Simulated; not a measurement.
# Charge state −1 of N_i (4-fold void) in Si3N4 (P6_3/m)

One charge state (−1) of a self-interstitial in Si3N4 (P6_3/m), run in a cell of 126 host atoms with 1 N put in.

Program: an electronic-structure code. Level of theory: plane-wave PAW DFT, PBEsol; relaxation and single points of a defect supercell at fixed charge in a uniform background. Results are calculated unless marked as measured.

**1. The starting structure**

The cell holds 127 atoms: 54 Si and 73 N. Cell: a = 13.206 Å, b = 13.206 Å, c = 8.731 Å, α = 90.0°, β = 90.0°, γ = 120.0°. It derives from Si3N4 (space group P6_3/m). Nearest the centre at fractional (0.354, 0.639, 0.218): N127 at 0.00 Å, N25 at 2.21 Å, Si2 at 2.21 Å, N29 at 2.21 Å, N35 at 2.21 Å, N71 at 2.54 Å, Si5 at 2.58 Å, Si11 at 2.85 Å. The cell carries charge −1.

The host's dielectric constants go in as inputs: (4.29, 4.29, 4.37) for the electrons alone, (8.29, 8.29, 8.25) with the ions, from a response run on this crystal (DFPT, PBEsol) at that run's own cell.

The cell's shortest repeat is 8.7 Å.

The run is spin-polarised, with the moment locked to 2 μB.

**2. Relaxing the atoms, PBEsol**

Each atom starts 0.05 Å or so off its site in a random direction. Forces are taken at one point at (¼, ¼, ¼). The cell holds 1 electron more than the neutral one, with a uniform background that keeps it neutral on the whole. The moment is locked at 2 μB to get this spin state; other moments, where tried, are runs of their own.

File qm1_M2.relax/input.yaml:

```yaml
crystal:
  lattice:
    - [11.43668588, 6.60297367, 0.0]
    - [-11.43668588, 6.60297367, 0.0]
    - [0.0, 0.0, 8.73076733]
  atoms:
    - { symbol: Si, position: [0.01950046, 0.80655545, 0.25] }
    - { symbol: Si, position: [0.3528338, 0.47322211, 0.25] }
    - { symbol: Si, position: [0.68616713, 0.13988878, 0.25] }
    - { symbol: Si, position: [0.21294502, 0.01950046, 0.08333333] }
    - { symbol: Si, position: [0.54627835, 0.68616713, 0.08333333] }
    - { symbol: Si, position: [0.87961168, 0.3528338, 0.08333333] }
    - { symbol: Si, position: [0.13988878, 0.45372165, 0.08333333] }
    - { symbol: Si, position: [0.47322211, 0.12038832, 0.08333333] }
    - { symbol: Si, position: [0.80655545, 0.78705498, 0.08333333] }
    - { symbol: Si, position: [0.19344455, 0.21294502, 0.25] }
    - { symbol: Si, position: [0.52677789, 0.87961168, 0.25] }
    - { symbol: Si, position: [0.86011122, 0.54627835, 0.25] }
    - { symbol: Si, position: [0.12038832, 0.6471662, 0.25] }
    - { symbol: Si, position: [0.45372165, 0.31383287, 0.25] }
    - { symbol: Si, position: [0.78705498, 0.98049954, 0.25] }
    - { symbol: Si, position: [0.31383287, 0.86011122, 0.08333333] }
    - { symbol: Si, position: [0.6471662, 0.52677789, 0.08333333] }
    - { symbol: Si, position: [0.98049954, 0.19344455, 0.08333333] }
    - { symbol: "N", position: [0.0, 0.66666667, 0.25] }
    - { symbol: "N", position: [0.33333333, 0.33333333, 0.25] }
    - { symbol: "N", position: [0.66666667, 0.0, 0.25] }
    - { symbol: "N", position: [0.0, 0.33333333, 0.08333333] }
    - { symbol: "N", position: [0.33333333, 0.0, 0.08333333] }
    - { symbol: "N", position: [0.66666667, 0.66666667, 0.08333333] }
    - { symbol: "N", position: [0.21345843, 0.45653274, 0.25] }
    - { symbol: "N", position: [0.54679176, 0.12319941, 0.25] }
    - { symbol: "N", position: [0.8801251, 0.78986608, 0.25] }
    - { symbol: "N", position: [0.09025902, 0.8801251, 0.08333333] }
    - { symbol: "N", position: [0.42359235, 0.54679176, 0.08333333] }
    - { symbol: "N", position: [0.75692569, 0.21345843, 0.08333333] }
    - { symbol: "N", position: [0.12319941, 0.57640765, 0.08333333] }
    - { symbol: "N", position: [0.45653274, 0.24307431, 0.08333333] }
    - { symbol: "N", position: [0.78986608, 0.90974098, 0.08333333] }
    - { symbol: "N", position: [0.21013392, 0.09025902, 0.25] }
    - { symbol: "N", position: [0.54346726, 0.75692569, 0.25] }
    - { symbol: "N", position: [0.87680059, 0.42359235, 0.25] }
    - { symbol: "N", position: [0.1198749, 0.21013392, 0.08333333] }
    - { symbol: "N", position: [0.45320824, 0.87680059, 0.08333333] }
    - { symbol: "N", position: [0.78654157, 0.54346726, 0.08333333] }
    - { symbol: "N", position: [0.24307431, 0.78654157, 0.25] }
    - { symbol: "N", position: [0.57640765, 0.45320824, 0.25] }
    - { symbol: "N", position: [0.90974098, 0.1198749, 0.25] }
    - { symbol: Si, position: [0.01950046, 0.80655545, 0.58333333] }
    - { symbol: Si, position: [0.3528338, 0.47322211, 0.58333333] }
    - { symbol: Si, position: [0.68616713, 0.13988878, 0.58333333] }
    - { symbol: Si, position: [0.21294502, 0.01950046, 0.41666667] }
    - { symbol: Si, position: [0.54627835, 0.68616713, 0.41666667] }
    - { symbol: Si, position: [0.87961168, 0.3528338, 0.41666667] }
    - { symbol: Si, position: [0.13988878, 0.45372165, 0.41666667] }
    - { symbol: Si, position: [0.47322211, 0.12038832, 0.41666667] }
    - { symbol: Si, position: [0.80655545, 0.78705498, 0.41666667] }
    - { symbol: Si, position: [0.19344455, 0.21294502, 0.58333333] }
    - { symbol: Si, position: [0.52677789, 0.87961168, 0.58333333] }
    - { symbol: Si, position: [0.86011122, 0.54627835, 0.58333333] }
    - { symbol: Si, position: [0.12038832, 0.6471662, 0.58333333] }
    - { symbol: Si, position: [0.45372165, 0.31383287, 0.58333333] }
    - { symbol: Si, position: [0.78705498, 0.98049954, 0.58333333] }
    - { symbol: Si, position: [0.31383287, 0.86011122, 0.41666667] }
    - { symbol: Si, position: [0.6471662, 0.52677789, 0.41666667] }
    - { symbol: Si, position: [0.98049954, 0.19344455, 0.41666667] }
    - { symbol: "N", position: [0.0, 0.66666667, 0.58333333] }
    - { symbol: "N", position: [0.33333333, 0.33333333, 0.58333333] }
    - { symbol: "N", position: [0.66666667, 0.0, 0.58333333] }
    - { symbol: "N", position: [0.0, 0.33333333, 0.41666667] }
    - { symbol: "N", position: [0.33333333, 0.0, 0.41666667] }
    - { symbol: "N", position: [0.66666667, 0.66666667, 0.41666667] }
    - { symbol: "N", position: [0.21345843, 0.45653274, 0.58333333] }
    - { symbol: "N", position: [0.54679176, 0.12319941, 0.58333333] }
    - { symbol: "N", position: [0.8801251, 0.78986608, 0.58333333] }
    - { symbol: "N", position: [0.09025902, 0.8801251, 0.41666667] }
    - { symbol: "N", position: [0.42359235, 0.54679176, 0.41666667] }
    - { symbol: "N", position: [0.75692569, 0.21345843, 0.41666667] }
    - { symbol: "N", position: [0.12319941, 0.57640765, 0.41666667] }
    - { symbol: "N", position: [0.45653274, 0.24307431, 0.41666667] }
    - { symbol: "N", position: [0.78986608, 0.90974098, 0.41666667] }
    - { symbol: "N", position: [0.21013392, 0.09025902, 0.58333333] }
    - { symbol: "N", position: [0.54346726, 0.75692569, 0.58333333] }
    - { symbol: "N", position: [0.87680059, 0.42359235, 0.58333333] }
    - { symbol: "N", position: [0.1198749, 0.21013392, 0.41666667] }
    - { symbol: "N", position: [0.45320824, 0.87680059, 0.41666667] }
    - { symbol: "N", position: [0.78654157, 0.54346726, 0.41666667] }
    - { symbol: "N", position: [0.24307431, 0.78654157, 0.58333333] }
    - { symbol: "N", position: [0.57640765, 0.45320824, 0.58333333] }
    - { symbol: "N", position: [0.90974098, 0.1198749, 0.58333333] }
    - { symbol: Si, position: [0.01950046, 0.80655545, 0.91666667] }
    - { symbol: Si, position: [0.3528338, 0.47322211, 0.91666667] }
    - { symbol: Si, position: [0.68616713, 0.13988878, 0.91666667] }
    - { symbol: Si, position: [0.21294502, 0.01950046, 0.75] }
    - { symbol: Si, position: [0.54627835, 0.68616713, 0.75] }
    - { symbol: Si, position: [0.87961168, 0.3528338, 0.75] }
    - { symbol: Si, position: [0.13988878, 0.45372165, 0.75] }
    - { symbol: Si, position: [0.47322211, 0.12038832, 0.75] }
    - { symbol: Si, position: [0.80655545, 0.78705498, 0.75] }
    - { symbol: Si, position: [0.19344455, 0.21294502, 0.91666667] }
    - { symbol: Si, position: [0.52677789, 0.87961168, 0.91666667] }
    - { symbol: Si, position: [0.86011122, 0.54627835, 0.91666667] }
    - { symbol: Si, position: [0.12038832, 0.6471662, 0.91666667] }
    - { symbol: Si, position: [0.45372165, 0.31383287, 0.91666667] }
    - { symbol: Si, position: [0.78705498, 0.98049954, 0.91666667] }
    - { symbol: Si, position: [0.31383287, 0.86011122, 0.75] }
    - { symbol: Si, position: [0.6471662, 0.52677789, 0.75] }
    - { symbol: Si, position: [0.98049954, 0.19344455, 0.75] }
    - { symbol: "N", position: [0.0, 0.66666667, 0.91666667] }
    - { symbol: "N", position: [0.33333333, 0.33333333, 0.91666667] }
    - { symbol: "N", position: [0.66666667, 0.0, 0.91666667] }
    - { symbol: "N", position: [0.0, 0.33333333, 0.75] }
    - { symbol: "N", position: [0.33333333, 0.0, 0.75] }
    - { symbol: "N", position: [0.66666667, 0.66666667, 0.75] }
    - { symbol: "N", position: [0.21345843, 0.45653274, 0.91666667] }
    - { symbol: "N", position: [0.54679176, 0.12319941, 0.91666667] }
    - { symbol: "N", position: [0.8801251, 0.78986608, 0.91666667] }
    - { symbol: "N", position: [0.09025902, 0.8801251, 0.75] }
    - { symbol: "N", position: [0.42359235, 0.54679176, 0.75] }
    - { symbol: "N", position: [0.75692569, 0.21345843, 0.75] }
    - { symbol: "N", position: [0.12319941, 0.57640765, 0.75] }
    - { symbol: "N", position: [0.45653274, 0.24307431, 0.75] }
    - { symbol: "N", position: [0.78986608, 0.90974098, 0.75] }
    - { symbol: "N", position: [0.21013392, 0.09025902, 0.91666667] }
    - { symbol: "N", position: [0.54346726, 0.75692569, 0.91666667] }
    - { symbol: "N", position: [0.87680059, 0.42359235, 0.91666667] }
    - { symbol: "N", position: [0.1198749, 0.21013392, 0.75] }
    - { symbol: "N", position: [0.45320824, 0.87680059, 0.75] }
    - { symbol: "N", position: [0.78654157, 0.54346726, 0.75] }
    - { symbol: "N", position: [0.24307431, 0.78654157, 0.91666667] }
    - { symbol: "N", position: [0.57640765, 0.45320824, 0.91666667] }
    - { symbol: "N", position: [0.90974098, 0.1198749, 0.91666667] }
    - { symbol: "N", position: [0.353657, 0.639349, 0.218405] }
  host:
    repeats: [1, 1, 3]
    atoms:
      - { symbol: Si, position: [0.01950046, 0.80655545, 0.75] }
      - { symbol: Si, position: [0.3528338, 0.47322211, 0.75] }
      # ... 40 more atoms of the perfect host
total_charge: -1
basis:
  ecutwfc: 420
  xc_grid: 2
hamiltonian:
  xc: pbesol
  pseudopotentials: { kind: paw, paw: { folder: soft_1 }, xc_functional: pbe }
kpoints:
  mp_grid: { grid: [1, 1, 1], shift: [0.25, 0.25, 0.25] }
magnetization:
  spin_polarized: true
  initial_magnetization: 2
  spin_locking: { lock_magnetization: hard }
scf:
  occupations: { method: fixed }
  max_iter: 100
output:
  forces: true
  charged_corrections:
    epsilon: [4.29, 4.29, 4.37]
    static_epsilon: [8.29, 8.29, 8.25]
    defect_position: [0.353657, 0.639349, 0.218405]
relax:
  f_tol: 0.02
  max_steps: 80
  random_displacement: { amplitude: 0.05, seed: 7366 }
checkpoint:
  write: "../qm1_M2.relax.run"
  compress: false
  write_wavefunctions: true
  write_every: 100000
```

The run is started by

```sh
dft run input.yaml --threads 4 --pin off --max-ram 15073MiB --backend cpu --events-out ev --progress --plain --runs-dir out
```

Numbers of over 12 decimals in the logs are rounded to 6 here.

Log:

```text
[... repeated set-up lines and file paths are left out, and long positions are rounded to six places ...]
Engine: dft, aarch64-unknown-linux-gnu
Pseudopotentials: kind: paw
Pseudopotential: Si, paw, valence charge 4, recommended cutoff 420 eV (normal), soft_1/Si.paw
Pseudopotential: N, paw, valence charge 5, recommended cutoff 420 eV (normal), soft_1/N.paw
Functional definition: PBEsol
  exchange = pbesol_x
  correlation = pbesol_c
Crystal: 127 atoms, lattice volume = 1318.628 Å³
Basis set: ecut = 420 eV, 25805 PW (Γ), exchange–correlation on 180×180×120 points (8 copies of the dense FFT grid, shifted against one another)
Bands: 419, of which v1, the nominal top of the filled ones, is band 291 counted from 1 (290 counted from 0)
Symmetry: 1 space group operations
k-points: 1
Non-local potential: Si, projectors of the file, l = 0: 2, l = 1: 2, l = 2: 1
Non-local potential: N, projectors of the file, l = 0: 2, l = 1: 2, l = 2: 1
PAW form: soft (Blöchl's): semilocal exchange-correlation on the pseudo side does not see the compensation charge
PAW frozen core: Si, regenerated for the run's functional, and the local potential with it (the file was generated under x = pbe(κ = 0.804, μ = 0.219515), c = pbe(β = 0.066725))
PAW frozen core: N, regenerated for the run's functional, and the local potential with it (the file was generated under x = pbe(κ = 0.804, μ = 0.219515), c = pbe(β = 0.066725))
PAW one-centre angular grid: Si, 110 points (default); XC on 64 Gauss nodes
PAW one-centre angular grid: N, 110 points (default); XC on 64 Gauss nodes
Initial density: superposition of atomic densities (chi_scale 0.1, normalization cell, long waves kept (reshape's long-wave potential 0.17 eV rms))
Starting moments: Σ|m| = 2 μB on 127 of 127 sites
Initial wavefunctions: pseudopotential atomic-orbital guess
Functional: x = pbesol(κ = 0.804, μ = 0.123457), c = pbesol(β = 0.046)
SCF iter   1: F=—  HF=-61413.503197 eV  |F-HF|=—  |Δ(HF+E_count)|=         —  Δρ=7.46e-2 (↑7.36e-2 ↓7.46e-2)  dr2=2.96e2  dr2_m=1.60e0  M=2.000 μB ∫|m|=2.049 μB  β_m=0.30  ethr=3.10e-3  ⟨swp⟩=6.0  Hψ=3336  notcnv=0  defer=247
preconditioner: auto → Resta (q_TF=auto, 2.381 Å⁻¹)  ε∞=3.6  [insulator: Δε(μ)=0.533 eV  Ē_g=15.308 eV  n_scr=282 (ndim 8)  ℏωp=24.7 eV  f_vac=0.009  ε∞_Penn≈3.6]
spin=Collinear: Resta preconditioning applied to the charge; magnetization (m = ρ↑ − ρ↓) channel mixes plain (no charge-response kernel on spin).
SCF iter   2: F=—  HF=-61342.505835 eV  |F-HF|=—  |Δ(HF+E_count)|=    7.10e1  Δρ=3.88e-2 (↑3.82e-2 ↓3.88e-2)  dr2=7.53e1  dr2_m=8.20e-1  M=2.000 μB ∫|m|=2.036 μB  β_m=0.44  ethr=3.10e-3  ⟨swp⟩=3.0  Hψ=1451  notcnv=0  defer=249
SCF iter   3: F=—  HF=-61321.666140 eV  |F-HF|=—  |Δ(HF+E_count)|=    2.08e1  Δρ=1.42e-2 (↑1.41e-2 ↓1.42e-2)  dr2=5.14e0  dr2_m=1.32e-1  M=2.000 μB ∫|m|=2.396 μB  β_m=0.70  ethr=3.10e-3  ⟨swp⟩=3.5  Hψ=1314  notcnv=0  defer=248
SCF iter   4: F=—  HF=-61320.984968 eV  |F-HF|=—  |Δ(HF+E_count)|=   6.81e-1  Δρ=2.75e-3 (↑2.75e-3 ↓2.10e-3)  dr2=2.99e-1  dr2_m=9.63e-3  M=2.000 μB ∫|m|=2.234 μB  β_m=0.62  ethr=8.83e-4  ⟨swp⟩=2.5  Hψ=1296  notcnv=0  defer=252
SCF iter   5: F=—  HF=-61320.962937 eV  |F-HF|=—  |Δ(HF+E_count)|=   2.20e-2  Δρ=1.01e-3 (↑7.23e-4 ↓1.01e-3)  dr2=3.60e-2  dr2_m=1.23e-3  M=2.000 μB ∫|m|=2.188 μB  β_m=0.76  ethr=5.13e-5  ⟨swp⟩=4.0  Hψ=1167  notcnv=0  defer=252
SCF iter   6: F=—  HF=-61320.982409 eV  |F-HF|=—  |Δ(HF+E_count)|=   1.95e-2  Δρ=3.70e-4 (↑3.70e-4 ↓3.05e-4)  dr2=7.15e-3  dr2_m=2.04e-4  M=2.000 μB ∫|m|=2.129 μB  β_m=0.88  ethr=6.19e-6  ⟨swp⟩=3.0  Hψ=1012  notcnv=0  defer=252
SCF iter   7: F=—  HF=-61320.989164 eV  |F-HF|=—  |Δ(HF+E_count)|=   6.75e-3  Δρ=1.41e-4 (↑1.41e-4 ↓1.40e-4)  dr2=1.21e-3  dr2_m=6.03e-6  M=2.000 μB ∫|m|=2.112 μB  β_m=0.83  ethr=1.23e-6  ⟨swp⟩=2.5  Hψ=1156  notcnv=0  defer=252
[...]
SCF converged after 6 iterations
Stability checked in part: among states of this total moment the steps that led to this state did not find it unstable. No probe was made; neither looks for a lower state of another moment (fixed_total_moment; see scf.lower_state_search)
Magnetization: 2.0000 μB (292.0000 up, 290.0000 down)
Absolute magnetization: 2.0979 μB (∫|ρ↑−ρ↓|, with the PAW one-centre terms)
Spin contamination: 0.0074 ħ² per cell (⟨S²⟩ above its minimum at these occupations)
Per-site moments (μB) at R_I (Å): [(-3.237330805609315e-6, 0.715151), (-0.00719331, 0.732865), (9.89304617064458e-5, 0.714786), [... 124 left out ...]
Free energy (F): -61327.502842 eV
Harris-Foulkes:  -61327.502842 eV  (|F-HF|=1.66e-9)
Internal energy: -61327.502842 eV  (E = F + TS)
E sigma→0 (E₀):  -61327.502842 eV
Fermi energy:    9.102583 (↑ 9.102583, ↓ 8.958362) eV
--- Per-component energies (eV) ---
  E_band       = 543.530738
  E_kinetic    = 12090.823929
  E_local      = -18119.998228  (includes V_loc(G=0)·N_el)
  E_nonlocal   = 3711.188399
  E_hartree    = 6349.103573
  E_xc         = -7441.760100
  E_vxc        = -8218.225832  (∫ρ·V_xc dr)
  E_paw        = -35918.319089  (= ΣΔE_a)
  E_vpaw       = -1618.530461  (= ΣTr[D̂ρ^β])
  E_aug_tail   = 0.065298  (compensation charges beyond the density's cutoff)
  E_ewald      = -22002.362116
  E_core_change = 3.755491  (= ΣΔE_core)
  E_smearing   = -0.000000  (= −TS)
  E_closure    = 0.000000  (closes the sum)
  E_deformation_potential = -16.361172  (in the stress; not in F)
  Σ components = -61327.502842   (vs F -61327.502842, Δ=0.00e0)
--- Forces (eV/Å), atoms counted from 1 ---
  atom   1  Si    -0.00098727    -0.00081145    -0.00046003
  atom   2  Si     0.00167412     0.00144132     0.00222179
  [... 2 atoms left out ...]
  atom   5  Si     0.00008623     0.00136194    -0.00214343
  [... 1 atom left out ...]
  atom   7  Si    -0.00027136    -0.00149466    -0.00274426
  [... 3 atoms left out ...]
  atom  11  Si    -0.00016996     0.00442692    -0.00073800
  [... 13 atoms left out ...]
  atom  25  N      0.00305874     0.00498891     0.00062389
  [... 3 atoms left out ...]
  atom  29  N     -0.00454443    -0.00246680     0.00561440
  [... 5 atoms left out ...]
  atom  35  N      0.00209071    -0.00562652    -0.00067531
  [... 11 atoms left out ...]
  atom  47  Si     0.00046104     0.00283268     0.00168950
  [... 23 atoms left out ...]
  atom  71  N     -0.00459009    -0.00449160    -0.00562853
  [... 55 atoms left out ...]
  atom 127  N      0.00800899    -0.00107063     0.00121712
  max |Σ_I F_I| component: 9.38e-5 eV/Å
--- Charged-cell corrections in eV (Makov–Payne, q = -1.000 e, ε = [8.290, 8.290, 8.250]) ---
  F (periodic)     = -61327.502842  (uncorrected; the corrections below are reported, never added to it)
  E_corr1          = +0.218289  (monopole, q²α_M/2ε̄L, of the cell on which ε is isotropic)
  F Makov-Payne    = -61327.284553  (F + E_corr1; no measured alignment; for a localised charge, not one spread in a band: unchecked)
  no potential alignment in this run, which stands beside a crystal: run the host's input off dft write-host-input, and read the two finished runs by dft place-levels (neither reads a slab, a wire or a sheet, whose cell leaves a vacuum)
--- Band table (eV) ---
  k-point 0 ↑: bands = ["-9.7983", "-9.6418", "-9.5922", "-9.1612", [... 411 left out ...] "17.2222", "17.2392", "17.2717", "17.2967"]
  k-point 0 ↓: bands = ["-9.7925", "-9.6366", "-9.5816", "-9.1528", [... 411 left out ...] "17.2289", "17.2444", "17.2815", "17.3087"]
--- Relaxed structure (8 steps of the walk, 8 accepted, 0 SCFs on fresh bases) ---
  F+E_penalty+E_count = -61327.50284240 eV   max|allowed force component| = 8.010e-3 eV/Å
  atoms:
    - { symbol: Si, position: [0.021641, 0.806400, 0.249636] }
    - { symbol: Si, position: [0.351713, 0.497387, 0.249621] }
    [... 2 atoms left out ...]
    - { symbol: Si, position: [0.549289, 0.686409, 0.080973] }
    [... 1 atom left out ...]
    - { symbol: Si, position: [0.135660, 0.449471, 0.082859] }
    [... 3 atoms left out ...]
    - { symbol: Si, position: [0.524652, 0.875572, 0.249641] }
    [... 13 atoms left out ...]
    - { symbol: N, position: [0.195601, 0.431726, 0.249596] }
    [... 3 atoms left out ...]
    - { symbol: N, position: [0.431527, 0.545170, 0.075447] }
    [... 5 atoms left out ...]
    - { symbol: N, position: [0.554829, 0.760750, 0.249630] }
    [... 11 atoms left out ...]
    - { symbol: Si, position: [0.549294, 0.686412, 0.418286] }
    [... 23 atoms left out ...]
    - { symbol: N, position: [0.431548, 0.545181, 0.423812] }
    [... 55 atoms left out ...]
    - { symbol: N, position: [0.339882, 0.631520, 0.249672] }
```

Wall time 9.3 min (4 threads of Arm Neoverse V2, shared host); peak memory 5.6 GiB.

Step by step:

```
step  energy less that of the first step (eV)  largest force component (eV/Å)
   1                                   0.0000                          5.1450
   2                                  -3.8373                          3.4465
   3                                  -6.1074                          1.5500
   4                                  -6.4427                          0.8154
   5                                  -6.5010                          0.1390
   6                                  -6.5118                          0.0424
   7                                  -6.5128                          0.0324
   8                                  -6.5130                          0.0080
```

The atoms that moved most (Å, from the sites as typed, ahead of the random displacement, the mean shift of all atoms taken out):

| atom | dx | dy | dz | length |
| --- | --- | --- | --- | --- |
| Si2 | -0.287 | 0.154 | -0.002 | 0.325 |
| N127 | -0.066 | -0.141 | 0.274 | 0.315 |
| N25 | 0.082 | -0.280 | -0.002 | 0.292 |
| N29 | 0.112 | 0.043 | -0.068 | 0.138 |
| N71 | 0.112 | 0.043 | 0.063 | 0.136 |
| N20 | -0.107 | 0.083 | -0.002 | 0.135 |
| N35 | 0.089 | 0.102 | -0.002 | 0.135 |
| Si10 | -0.059 | 0.089 | -0.002 | 0.106 |

The largest force component ends at 0.0080 eV/Å, within the tolerance of 0.02 eV/Å. The energy fell by 6.51 eV, counted from the randomly displaced start.

Neighbours of N127 at the end:

```
atom  distance (Å)
 Si2         1.854
 N25         2.359
 N35         2.475
 N71         2.541
 N29         2.541
Si47         2.887
 Si5         2.888
Si11         2.912
Si49         2.947
 Si7         2.948
Si13         2.962
```

[end of part 1 of 2]

[Logs are printed without paths, hosts, clocks, repeated set-up lines and the standing remarks that a program may print on its own settings, such as how far it seeks lower states.]

[Hosts, paths, dates, database ids (printed as entryN), source tags and the programs' standing remarks are cut or masked in the printed files.]

[A defect's name tells the site on which it was built; relaxed atoms can leave that site.]

[For some hosts the program warned that the k-mesh of the response run may be too coarse for force constants and the static dielectric constant; such warnings are not shown here.]
